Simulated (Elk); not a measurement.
# Does EuAl2Si2 carry moments in Elk?

Wanted: the moments of EuAl2Si2 and the energy gained by spin polarisation.

Program: Elk 11.2.3 (patched build). Level of theory: PBE; all-electron APW+lo, Dirac cores, scalar-relativistic bands. Results are calculated unless marked as measured.

## (1) The structure

It takes space group P-3m1 (No. 164, trigonal). The conventional cell has a = 4.181 Å, b = 4.181 Å, c = 7.259 Å, α = 90.00°, β = 90.00°, γ = 120.00°. Eu has 6 Si at 3.07 Å nearest. Nearest to Al lie 4 Si at 2.54 to 2.67 Å. Nearest to Si lie 4 Al at 2.54 to 2.67 Å and 3 Eu at 3.07 Å. Farther neighbours are not listed.

## (2) Start 1: ferro +

The parallel start comes first: it fits the smallest cell, keeps the most symmetry and shows whether parallel moments form.

The last three numbers of an atom's line are a seed field in its sphere. It points against the wanted moment and shrinks by the factor reducebf each loop.

Contents of elk.in:

```
tasks
  0
  33
  73

xctype
  20

reducebf
  0.6

epsengy
  1e-05

maxscl
  100

rgkmax
  7.0

nempty
  12

swidth
  0.003

lmaxi
  3

spinpol
  .true.

sppath
  './'

avec
  7.90094492706 0.00000000000 0.00000000000
  -3.95047246353 6.84241902069 0.00000000000
  0.00000000000 0.00000000000 13.71752193866

atoms
  3
  'Eu.in'
  1
  0.0000000000 0.0000000000 0.0000000000   0.000000 0.000000 -0.500000
  'Al.in'
  2
  0.3333333333 0.6666666667 0.6298000000   0.000000 0.000000 0.000000
  0.6666666667 0.3333333333 0.3702000000   0.000000 0.000000 0.000000
  'Si.in'
  2
  0.3333333333 0.6666666667 0.2617000000   0.000000 0.000000 0.000000
  0.6666666667 0.3333333333 0.7383000000   0.000000 0.000000 0.000000

ngridk
  8 8 4

plot3d
  0 0 0
  1 0 0
  0 1 0
  0 0 1
  21 21 37
```

Started as:

```console
$ OMP_NUM_THREADS=4 elk
```

Numbers of over 12 decimals in the logs are rounded to 6 here.

What it wrote:

```text
Warning(gndstate): core states of species 2 leak from the muffin-tin :   0.4652070357E-03
Warning(gndstate): core states of species 3 leak from the muffin-tin :   0.1354299728E-02

--- INFO.OUT ---
┌─────────────────────────┐
│ Elk code version 11.2.3 │
└─────────────────────────┘

All units are atomic (Hartree, Bohr, etc.)

┌─────────────────────────────────────────────────┐
│ Ground-state run starting from atomic densities │
└─────────────────────────────────────────────────┘

Lattice vectors :
   7.900944927       0.000000000       0.000000000
  -3.950472464       6.842419021       0.000000000
   0.000000000       0.000000000       13.71752194

Reciprocal lattice vectors :
  0.7952447923      0.4591347949      -0.000000000
   0.000000000      0.9182695898       0.000000000
   0.000000000      -0.000000000      0.4580408426

Unit cell volume      :    741.5908528
Brillouin zone volume :   0.3344839173

Muffin-tin inner radius fraction :   0.1000000000E-01

Nuclei treated as point charges

Species : 1 (Eu)
 parameters loaded from : Eu.in
 name : europium
 nuclear charge    :   -63.00000000
 electronic charge :    63.00000000
 atomic mass :    277013.4259
 muffin-tin radius :    2.800000000
 number of radial points in muffin-tin :   1393
 inner part over the whole radius :   0.9899008687E-02
 number on inner part of muffin-tin    :    997
 approximate nuclear radius :   0.9548609764E-04
 number of mesh points to nuclear radius :    510
 atomic positions (lattice), magnetic fields (Cartesian) :
  1 :   0.00000000  0.00000000  0.00000000    0.00000000  0.00000000 -0.50000000

Species : 2 (Al)
 parameters loaded from : Al.in
 name : aluminium
 nuclear charge    :   -13.00000000
 electronic charge :    13.00000000
 atomic mass :    49184.33496
 muffin-tin radius :    2.200000000
 number of radial points in muffin-tin :    793
 inner part over the whole radius :   0.9821194981E-02
 number on inner part of muffin-tin    :    552
 approximate nuclear radius :   0.5839653600E-04
 number of mesh points to nuclear radius :    244
 atomic positions (lattice), magnetic fields (Cartesian) :
  1 :   0.33333333 -0.33333333 -0.37020000    0.00000000  0.00000000  0.00000000
  2 :  -0.33333333  0.33333333  0.37020000    0.00000000  0.00000000  0.00000000

Species : 3 (Si)
 parameters loaded from : Si.in
 name : silicon
 nuclear charge    :   -14.00000000
 electronic charge :    14.00000000
 atomic mass :    51196.73458
 muffin-tin radius :    2.200000000
 number of radial points in muffin-tin :    793
 inner part over the whole radius :   0.9899632250E-02
 number on inner part of muffin-tin    :    553
 approximate nuclear radius :   0.5963282101E-04
 number of mesh points to nuclear radius :    246
 atomic positions (lattice), magnetic fields (Cartesian) :
  1 :   0.33333333 -0.33333333  0.26170000    0.00000000  0.00000000  0.00000000
  2 :  -0.33333333  0.33333333 -0.26170000    0.00000000  0.00000000  0.00000000

Total number of atoms per unit cell :    5
Total muffin-tin volume :    270.3612750
 ratio of muffin-tin to unit cell volume :   0.3645693228

Spin treatment :
 spin-polarised
 global magnetic field (Cartesian) :    0.000000000       0.000000000       0.000000000
 collinear magnetisation in z-direction

Number of Bravais lattice symmetries :   24
Number of crystal symmetries         :   12
Crystal has inversion symmetry
Real symmetric eigensolver will be used

k-point grid :      8     8     4
k-point offset :    0.000000000       0.000000000       0.000000000
k-point set is reduced with full crystal symmetry group
Total number of k-points :       35

Muffin-tin radius times maximum |G+k| :    7.000000000
 using average radius
Maximum |G+k| for APW functions       :    3.017241379
Maximum (1/2)|G+k|²                   :    4.551872771
Maximum |G| for potential and density :    12.00000000
Constant for pseudocharge density :    8
 order of it for each species :   15  15  15
 order of it for pair densities of each species (exact exchange by exxq0 0: 15) :   14   8   8
Radial integration step length :    1

G-vector grid sizes :     32    32    54
Number of G-vectors :    21521

Maximum angular momentum used for
 APW functions            :    8
 outer part of muffin-tin :    6
 inner part of muffin-tin :    3

Total nuclear charge    :   -117.0000000
Total core charge       :    74.00000000
Total valence charge    :    43.00000000
Total excess charge     :    0.000000000
Total electronic charge :    117.0000000

Effective Wigner radius, rₛ :    1.148056595

Number of empty states         :     60
Total number of valence states :    164
Total number of core states    :     74

Third-order local-orbitals added for an l without core states : T
Total number of local-orbitals :     62

Exchange-correlation functional :     20     0     0
 Perdew-Burke-Ernzerhof, Phys. Rev. Lett. 77, 3865 (1996)
 gradient requirement :    1
 generalised gradient approximation (GGA)

Smearing type :    3
 Fermi-Dirac
Smearing width :   0.3000000000E-02
Effective electronic temperature (K) :    947.3250744

Mixing type :    3
 Broyden mixing, J. Phys. A: Math. Gen. 17, L317 (1984)

Kohn-Sham potential initialised from atomic data

┌──────────────────────────────┐
│ Self-consistent loop started │
└──────────────────────────────┘

┌─────────────────┐
│ Loop number : 1 │
└─────────────────┘

Energies :
 Fermi                       :     0.210399
 sum of occupied eigenvalues :     -7262.1099908568
 electron kinetic            :      12802.050215507
 core electron kinetic       :      12549.742021818
 Coulomb                     :     -24397.492577874
 Coulomb potential           :     -19841.002721127
 nuclear-nuclear             :     -961.74993452713
 electron-nuclear            :     -27045.877785122
 Hartree                     :      3610.1351417744
 Madelung                    :     -14476.991217311
 xc potential                :     -222.93491263553
 xc effective B-field        :    -0.118746
 external B-field            :      0.000000
 exchange                    :     -311.80410877410
 correlation                 :     -5.637135
 electron entropic           :    -0.11950187168779E-01
 total energy                :     -11912.895556799
 (external B-field energy excluded from total)

Density of states at Fermi energy :    439.5323281
 (states/Hartree/unit cell)

Estimated indirect band gap :   0.1177410839E-03
 from k-point 17 to k-point 10
Estimated direct band gap   :   0.4275416752E-03
 at k-point 18

Charges :
 core                        :    74.00000000
 valence                     :    43.00000000
 interstitial                :    11.12551306
 muffin-tins (core leakage)
  species : 1 (Eu)
[...]
atom 2                    :  -0.9518287044E-03
 total in muffin-tins        :    3.036253749
 total moment                :    3.271491790

┌─────────────────┐
│ Loop number : 2 │
└─────────────────┘

Energies :
 Fermi                       :     0.190015
 sum of occupied eigenvalues :     -7263.8068049871
 electron kinetic            :      12827.539878704
 core electron kinetic       :      12546.307580912
 Coulomb                     :     -24428.567876693
 Coulomb potential           :     -19783.595734191
 nuclear-nuclear             :     -961.74993452713
 electron-nuclear            :     -27165.562770830
 Hartree                     :      3698.7448286641
 Madelung                    :     -14536.770009598
 xc potential                :     -307.39417170957
 xc effective B-field        :    -0.285980
 external B-field            :      0.000000
 exchange                    :     -314.02440400916
 correlation                 :     -5.653172
 electron entropic           :    -0.11206093034564E-01
 total energy                :     -11920.716779924
 (external B-field energy excluded from total)

Density of states at Fermi energy :    404.4377000
 (states/Hartree/unit cell)

Estimated indirect band gap :   0.6608292185E-04
 from k-point 14 to k-point 16
Estimated direct band gap   :   0.3832088363E-03
 at k-point 2

Charges :
 core                        :    74.00000000
 valence                     :    43.00000000
 interstitial                :    10.15759644
 muffin-tins (core leakage)
  species : 1 (Eu)
   atom 1                    :    59.25245213     (  0.1886618235E-04)
  species : 2 (Al)
   atom 1                    :    11.24733892     (  0.4845729771E-03)
   atom 2                    :    11.24733892     (  0.4845729771E-03)
  species : 3 (Si)
   atom 1                    :    12.54763679     (  0.1360946959E-02)
   atom 2                    :    12.54763679     (  0.1360946959E-02)
 total in muffin-tins        :    106.8424036
 total calculated charge     :    116.9959545
 total charge                :    117.0000000
 error                       :   0.4045506928E-02

Moments :
 interstitial                :   0.3211391585
 muffin-tins
  species : 1 (Eu)
   atom 1                    :    4.715083938
  species : 2 (Al)
   atom 1                    :   0.1072342855E-01
   atom 2                    :   0.1072342855E-01
  species : 3 (Si)
   atom 1                    :   0.5128612823E-02
   atom 2                    :   0.5128612823E-02
 total in muffin-tins        :    4.746788021
 total moment                :    5.067927179

RMS change in Kohn-Sham potential (target) :    2.535389801     (  0.1000000000E-05)
Absolute change in total energy (target)   :    7.821223126     (  0.1000000000E-04)

[... loops 3 to 23 left out ...]

┌──────────────────┐
│ Loop number : 24 │
└──────────────────┘

Energies :
 Fermi                       :     0.226081
 sum of occupied eigenvalues :     -7257.4182488409
 electron kinetic            :      12868.616854980
 core electron kinetic       :      12548.826345297
 Coulomb                     :     -24464.276372206
 Coulomb potential           :     -19705.642352550
 nuclear-nuclear             :     -961.74993452713
 electron-nuclear            :     -27315.006175952
 Hartree                     :      3812.4797382723
 Madelung                    :     -14611.455195931
 xc potential                :     -419.80731295673
 xc effective B-field        :    -0.585438
 external B-field            :      0.000000
 exchange                    :     -316.93030922750
 correlation                 :     -5.677119
 electron entropic           :    -0.19383889680598E-02
 total energy                :     -11918.268884078
 (external B-field energy excluded from total)

Density of states at Fermi energy :    50.89884916
 (states/Hartree/unit cell)

Estimated indirect band gap :   0.2224911286E-02
 from k-point 6 to k-point 14
Estimated direct band gap   :   0.5353255119E-02
 at k-point 14

Charges :
 core                        :    74.00000000
 valence                     :    43.00000000
 interstitial                :    9.014785031
 muffin-tins (core leakage)
  species : 1 (Eu)
   atom 1                    :    61.12576228     (  0.1782119330E-04)
  species : 2 (Al)
   atom 1                    :    11.17532701     (  0.4652070300E-03)
   atom 2                    :    11.17532701     (  0.4652070300E-03)
  species : 3 (Si)
   atom 1                    :    12.25439934     (  0.1354299714E-02)
   atom 2                    :    12.25439934     (  0.1354299714E-02)
 total in muffin-tins        :    107.9852150
 total calculated charge     :    116.9961831
 total charge                :    117.0000000
 error                       :   0.3816867209E-02

Moments :
 interstitial                :   0.2000826897
 muffin-tins
  species : 1 (Eu)
   atom 1                    :    6.762621693
  species : 2 (Al)
   atom 1                    :  -0.6847265442E-02
   atom 2                    :  -0.6847265442E-02
  species : 3 (Si)
   atom 1                    :  -0.3229884101E-01
   atom 2                    :  -0.3229884101E-01
 total in muffin-tins        :    6.684329481
 total moment                :    6.884412170

RMS change in Kohn-Sham potential (target) :   0.7501909457E-07 (  0.1000000000E-05)
Absolute change in total energy (target)   :   0.4736006304E-05 (  0.1000000000E-04)

Convergence targets achieved

┌──────────────────┐
│ Loop number : 25 │
└──────────────────┘

Energies :
 Fermi                       :     0.226081
 sum of occupied eigenvalues :     -7257.4182464097
 electron kinetic            :      12868.616857249
 core electron kinetic       :      12548.826345524
 Coulomb                     :     -24464.276373628
 Coulomb potential           :     -19705.642342909
 nuclear-nuclear             :     -961.74993452713
 electron-nuclear            :     -27315.006188421
 Hartree                     :      3812.4797493207
 Madelung                    :     -14611.455202173
 xc potential                :     -419.80732212867
 xc effective B-field        :    -0.585438
 external B-field            :      0.000000
 exchange                    :     -316.93030943126
 correlation                 :     -5.677119
 electron entropic           :    -0.19383841594412E-02
 total energy                :     -11918.268883425
 (external B-field energy excluded from total)

Density of states at Fermi energy :    50.89872403
 (states/Hartree/unit cell)

Estimated indirect band gap :   0.2224981907E-02
 from k-point 6 to k-point 14
Estimated direct band gap   :   0.5353352334E-02
 at k-point 14

Charges :
 core                        :    74.00000000
 valence                     :    43.00000000
 interstitial                :    9.014784916
 muffin-tins (core leakage)
  species : 1 (Eu)
   atom 1                    :    61.12576255     (  0.1782119520E-04)
  species : 2 (Al)
   atom 1                    :    11.17532694     (  0.4652070357E-03)
   atom 2                    :    11.17532694     (  0.4652070357E-03)
  species : 3 (Si)
   atom 1                    :    12.25439933     (  0.1354299728E-02)
   atom 2                    :    12.25439933     (  0.1354299728E-02)
 total in muffin-tins        :    107.9852151
 total calculated charge     :    116.9961831
 total charge                :    117.0000000
 error                       :   0.3816867230E-02

Moments :
 interstitial                :   0.2000837958
 muffin-tins
  species : 1 (Eu)
   atom 1                    :    6.762622378
  species : 2 (Al)
   atom 1                    :  -0.6847176560E-02
   atom 2                    :  -0.6847176560E-02
  species : 3 (Si)
   atom 1                    :  -0.3229931293E-01
   atom 2                    :  -0.3229931293E-01
 total in muffin-tins        :    6.684329399
 total moment                :    6.884413195

┌──────────────────────────────┐
│ Self-consistent loop stopped │
└──────────────────────────────┘

Warning : core states of species 2 leak from the muffin-tin :   0.4652070357E-03

Warning : core states of species 3 leak from the muffin-tin :   0.1354299728E-02

Wrote STATE.OUT
```

Run time: 7.7 min. Hardware: 4 threads of Arm Neoverse N1, shared host; peak memory 0.51 GiB.

Spin moment in the muffin-tin sphere by atom:

```csv
atom,spin moment in the muffin-tin sphere (μB)
Eu1,6.76
Al2,-0.01
Al3,-0.01
Si4,-0.03
Si5,-0.03
```

This step gave:

```
density of states at the Fermi level : 1.870 states/eV/cell
moment between the spheres           : 0.2001 μB
magnetization                        : 6.884 μB
final state                          : ferromagnetic
```

After 25 cycles the largest moment stands at 6.76 μB.

[end of part 1 of 2]

[Logs and program files are shortened in this print: banners, set-up blocks, solver, clock and traceback lines can be left out without a mark of their own.]

[Logs are printed without paths, hosts, clocks, repeated set-up lines and the standing remarks that a program may print on its own settings, such as how far it seeks lower states.]

[Hosts, paths, dates, database ids (printed as entryN), source tags and the programs' standing remarks are cut or masked in the printed files.]

[Where a cell is said to come from a database of computed structures, the database is the Materials Project.]
